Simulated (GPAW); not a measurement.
## Energy-loss spectra of CaSe at finite momentum

What would EELS show for CaSe at finite q? The cell comes from an older database entry, whose edges can differ from later determinations, mostly by under a per cent.

Method: DFT, PBE, plane-wave PAW (GPAW data sets), scalar-relativistic, RPA, finite momentum transfer, in GPAW 26.7.0.

The database entry behind the starting cell differs from later determinations by our own check (0.1 to 0.3 % short, probably kX units), so it need not match the best structure at ambient conditions.

### Step 1. The structure

The structure is cubic, space group Fm-3m (No. 225). Conventional cell: a = 5.912 Å, b = 5.912 Å, c = 5.912 Å, α = 90.00°, β = 90.00°, γ = 90.00°. Nearest to Se lie 6 Ca at 2.96 Å. Nearest to Ca lie 6 Se at 2.96 Å. Farther neighbours and most contacts between anions are not listed.

As a file:

```cif
data_structure
_symmetry_space_group_name_H-M 'P 1'
_symmetry_Int_Tables_number 1
_cell_length_a 4.1804
_cell_length_b 4.1804
_cell_length_c 4.1804
_cell_angle_alpha 60.000
_cell_angle_beta 60.000
_cell_angle_gamma 60.000
_cell_volume 51.66
loop_
_atom_site_label
_atom_site_type_symbol
_atom_site_fract_x
_atom_site_fract_y
_atom_site_fract_z
_atom_site_occupancy
Se1 Se 0.50000 0.50000 0.50000 1
Ca2 Ca 0.00000 0.00000 0.00000 1
```

### Step 2. Ground state

The self-consistent density comes first; it also tells whether there is a gap, which decides the occupations and the need for a Drude term.

This step: DFT, PBE, plane-wave PAW (GPAW data sets), scalar-relativistic, ground state (GPAW 26.7.0).

gs.py reads:

```python
from ase import Atoms
from ase.dft.bandgap import bandgap
from gpaw import GPAW, PW, FermiDirac

atoms = Atoms(['Se', 'Ca'],
              cell=[[0.000000000000, 2.956000000000, 2.956000000000],
                    [2.956000000000, 0.000000000000, 2.956000000000],
                    [2.956000000000, 2.956000000000, 0.000000000000]],
              scaled_positions=[[0.500000000000, 0.500000000000, 0.500000000000],
                                [0.000000000000, 0.000000000000, 0.000000000000]],
              pbc=[True, True, True])
atoms.calc = GPAW(mode=PW(500), xc='PBE', kpts={'size': (7, 7, 7), 'gamma': True},
                  occupations=FermiDirac(0.05), maxiter=150, txt='gs.txt')
print('energy (eV)', atoms.get_potential_energy())
print('Fermi level (eV)', atoms.calc.get_fermi_level())
print('valence electrons', atoms.calc.get_number_of_electrons())
print('gap (eV)', bandgap(atoms.calc, output=None)[0])
print('direct gap (eV)', bandgap(atoms.calc, direct=True, output=None)[0])
atoms.calc.write('gs.gpw')
```

Run with:

```console
$ OMP_NUM_THREADS=1 python gs.py
```

Numbers of over 12 decimals in the logs are rounded to 6 here.

Output:

```text
__  _  _
 | _ |_)|_||  |
 |__||  | ||/\| - 26.7.0

Versions:
  Python: 3.12.14
  ASE:    3.29.0
  Numpy:  2.5.5
  Scipy:  1.18.1
  Libxc:  7.0.0

Input parameters:
  mode=PW(ecut=500.0),
  kpts=MonkhorstPack(size=(7, 7, 7), gamma=True),
  maxiter=150,
  occupations=Occupations(name='fermi-dirac', width=0.05, fixmagmom=False),
  xc=XC(name='PBE')

Diagonalizing LCAO Hamiltonian
Converting LCAO to pw mode

[...]
|          7 |         4.500 |     2.000 |
|          8 |         7.863 |     0.000 |

Gap: 2.548 eV
Transition (v -> c):
  (s=0, k=0, n=7, [0.00, 0.00, 0.00]) -> (s=0, k=15, n=8, [0.43, 0.43, -0.14])
Direct/indirect transitions are different
Direct gap: 3.363 eV
Transition at: (s=0, k=0, n=7, [0.00, 0.00, 0.00])

--- standard output ---
energy (eV) -9.561859
Fermi level (eV) 5.836919
valence electrons 16.0
gap (eV) 2.548442
direct gap (eV) 3.363335
[key lines of the parts left out:]
Converged in 9 steps
Free energy:      -9.561859
dipole moment: (-19.514988, -19.514988, -19.514988)  # |e|*Ang
```

The job ended after 7.8 s (1 thread of Arm Neoverse V1, shared host; peak memory 0.14 GiB).

This step gave:

```
energy                 : -9.562 eV
Fermi energy           : 5.837 eV
gap on the k-mesh      : 2.548 eV
direct gap on the mesh : 3.363 eV
electrons              : 16
```

There is a gap, 2.55 eV on this mesh (points off the mesh can give less).

### Step 3. Bands for the response

The response needs many more empty bands than the density does.

This step: DFT, PBE, plane-wave PAW (GPAW data sets), scalar-relativistic, bands at fixed density (GPAW 26.7.0).

nscf.py reads:

```python
from ase.dft.bandgap import bandgap
from gpaw import GPAW, FermiDirac

calc = GPAW('gs.gpw').fixed_density(kpts={'size': (10, 10, 10), 'gamma': True}, nbands=41, convergence={'bands': 35},
                                    occupations=FermiDirac(0.001), txt='nscf.txt')
print('gap (eV)', bandgap(calc, output=None)[0])
print('direct gap (eV)', bandgap(calc, direct=True, output=None)[0])
print('top band over the Fermi level (eV)', min(calc.get_eigenvalues(kpt=k)[34] for k in range(len(calc.get_ibz_k_points()))) - calc.get_fermi_level())
calc.write('full.gpw', mode='all')
```

Run with:

```console
$ OMP_NUM_THREADS=1 python nscf.py
```

Output:

```text
Diagonalizing LCAO Hamiltonian
Converting LCAO to pw mode
convergence criteria:
- Maximum integral of absolute [eigenst]ate change: 4e-08 eV^2 / valence electron
maximum number of iterations: 150

SCF iterations
|iter     |      energy | eigst |  dens |
|iter:   1||             | +3.68 |       |
|iter:   2||             | +2.15 |       |
|iter:   3||             | +0.97 |       |
[...]
|iter:  12||             | -6.09 |       |
|iter:  13||             | -6.71 |       |
|iter:  14||             | -7.42c|       |
SCF steps: 14
  __  _  _
 | _ |_)|_||  |
 |__||  | ||/\| - 26.7.0

Versions:
  Python: 3.12.14
  ASE:    3.29.0
  Numpy:  2.5.5
  Scipy:  1.18.1
  Libxc:  7.0.0

Input parameters:
  mode=PW(ecut=500.0),
  convergence={'bands': 35},
  gpts=array([24, 24, 24]),
  kpts=MonkhorstPack(size=(10, 10, 10), gamma=True),
  maxiter=150,
  nbands=41,
  occupations=Occupations(name='fermi-dirac', width=0.001, fixmagmom=False),
  parallel={},
  xc=XC(name='PBE')

--- standard output ---
gap (eV) 2.044872
direct gap (eV) 2.981639
top band over the Fermi level (eV) 26.332112
```

Run time: 77 s. Hardware: 1 thread; peak memory 0.19 GiB.

Numbers from this step:

| Item | Value |
| --- | --- |
| gap on the k-mesh | 2.045 eV |
| direct gap on the mesh | 2.982 eV |

### Step 4. Loss at finite momentum

The inverse dielectric function at finite momentum is what electrons and inelastic X-rays measure.

This step: DFT, PBE, plane-wave PAW (GPAW data sets), scalar-relativistic, RPA, finite momentum transfer (GPAW 26.7.0).

eels.py reads:

```python
import numpy as np
from gpaw.response.df import DielectricFunction

df = DielectricFunction('full.gpw', frequencies={'type': 'nonlinear', 'domega0': 0.03, 'omega2': 8},
                        ecut=60,
                        eta=0.1,
                        nbands=35,
                        txt='df.txt')
for i, q_c in enumerate([[0.1000000000, 0.0000000000, 0.0000000000], [0.2000000000, 0.0000000000, 0.0000000000], [0.5000000000, 0.0000000000, 0.0000000000]]):
    df.get_eels_spectrum(xc='RPA', q_c=np.array(q_c), filename=f'eels_{i}.csv')
```

Run with:

```console
$ OMP_NUM_THREADS=1 python eels.py
```

Output:

```text
Using integrator: PointIntegrator
NonLinearFrequencyDescriptor(from 0.000 to 72.933 eV, 510 points)
Nonperiodic BCs:  [False False False]
Using integrator: PointIntegrator
NonLinearFrequencyDescriptor(from 0.000 to 72.933 eV, 510 points)
Nonperiodic BCs:  [False False False]

Calculating chi0 body with:
    Ground state adapter containing:
    Number of spins: 1
    Number of kpoints: 1000
    Number of irreducible kpoints: 47
    Number of completely occupied states: 8
    Number of partially occupied states: 8

    Linear response parametrization:
    q_c: [0.1, 0.0, 0.0]
    Number of frequency points: 510
    Planewave cutoff: 60.0
    Number of bands: 35
    Number of planewaves: 59
    Broadening (eta): 0.1

Integrating chi0 body.

Symmetries of q_c:
    Direct symmetries (Uq -> q): 6
    Indirect symmetries (TUq -> q): 0
In total 6 allowed symmetries.

220 groups of equivalent kpoints. 78.0% reduction.

Integral kind: spectral function
```

Run time: 45 s. Hardware: 1 thread; peak memory 0.28 GiB.

Read-outs, printed or worked out from the files:

| Property | Result |
| --- | --- |
| centre of weight of the strongest loss peak in the window | 15.51 eV |

The loss function −Im 1/ε(q,E) has structure finer than the step of the table below, so its rows give means over 0.5 eV, whole bins alone (the curve runs from 0 to 26.3 eV). Peaks (eV: height): q = 0.18 Å⁻¹ 13.86: 1.52, 14.59: 1.77, 18.16: 1.41, 19.09: 1.23; q = 0.37 Å⁻¹ 13.60: 1.30, 14.77: 1.42, 18.05: 1.43, 24.81: 0.507; q = 0.92 Å⁻¹ 12.92: 0.849, 16.85: 0.771, 17.94: 1.09, 19.94: 1.08, 21.62: 1.10.

The momentum lies along (-0.58, 0.58, 0.58); shown as far as the bands summed reach, 26 eV. Loss function −Im 1/ε(q,E) against energy loss; means over each step:

```
energy loss (eV)  q = 0.18 Å⁻¹  q = 0.37 Å⁻¹  q = 0.92 Å⁻¹
             0.5        5.3e-4        4.8e-4        3.2e-4
             1.0       0.00111        9.9e-4        6.5e-4
             1.5       0.00177       0.00157       0.00102
             2.0       0.00264       0.00230       0.00144
             2.5       0.00409       0.00338       0.00198
             3.0        0.0109       0.00633       0.00299
             3.5        0.0405        0.0259       0.00747
             4.0        0.0553        0.0455        0.0134
             4.5        0.0925        0.0641        0.0215
             5.0        0.0985        0.0869        0.0333
             5.5         0.114         0.106        0.0659
             6.0         0.147         0.134        0.0913
             6.5         0.158         0.154         0.122
             7.0         0.169         0.173         0.153
             7.5         0.186         0.212         0.202
             8.0         0.255         0.243         0.213
             8.5         0.264         0.267         0.238
             9.0         0.372         0.389         0.261
             9.5         0.605         0.507         0.255
            10.0         0.569         0.505         0.328
            10.5         0.591         0.491         0.378
            11.0         0.561         0.518         0.358
            11.5         0.500         0.550         0.439
            12.0         0.604         0.636         0.656
            12.5         0.788         0.904         0.782
            13.0          1.07          1.10         0.762
            13.5          1.37          1.26         0.589
            14.0          1.40          1.15         0.473
            14.5          1.57          1.28         0.465
            15.0          1.42          1.22         0.479
            15.5          1.26          1.15         0.541
            16.0          1.29          1.02         0.583
            16.5         0.978         0.977         0.601
            17.0         0.933         0.953         0.700
            17.5          1.10          1.04         0.718
            18.0          1.25          1.30          1.03
            18.5          1.01          1.10          1.00
            19.0          1.07          1.05         0.858
            19.5          1.01          1.04         0.943
            20.0         0.723         0.793          1.05
            20.5         0.594         0.669         0.860
            21.0         0.609         0.674         0.882
            21.5         0.537         0.605          1.02
            22.0         0.516         0.564         0.946
            22.5         0.454         0.497         0.783
            23.0         0.384         0.464         0.703
            23.5         0.298         0.351         0.690
            24.0         0.312         0.380         0.701
            24.5         0.383         0.463         0.652
            25.0         0.425         0.470         0.598
            25.5         0.406         0.417         0.606
            26.0         0.434         0.453         0.615
```

### Step 5. Summary of results

- centre of weight of the strongest loss peak in the window (loss at finite momentum, q = 0.18 per Å): 15.5 eV

At q = 0.18 Å⁻¹ the loss function has distinct maxima near 13.8 eV, 14.6 eV, 15.9 eV and 18.1 eV. Heights and fine structure depend on the k-mesh and the broadening typed. The window ends at 26 eV, and stronger loss can lie above it. Excitons are missing, and the PBE gap sets the onset of loss too low as a rule.

[Machine, clock and banner lines and Python warnings are left out of the logs.]

[Logs are printed without paths, hosts, clocks, repeated set-up lines and the standing remarks that a program may print on its own settings, such as how far it seeks lower states.]

[Hosts, paths, dates, database ids (printed as entryN), source tags and the programs' standing remarks are cut or masked in the printed files.]
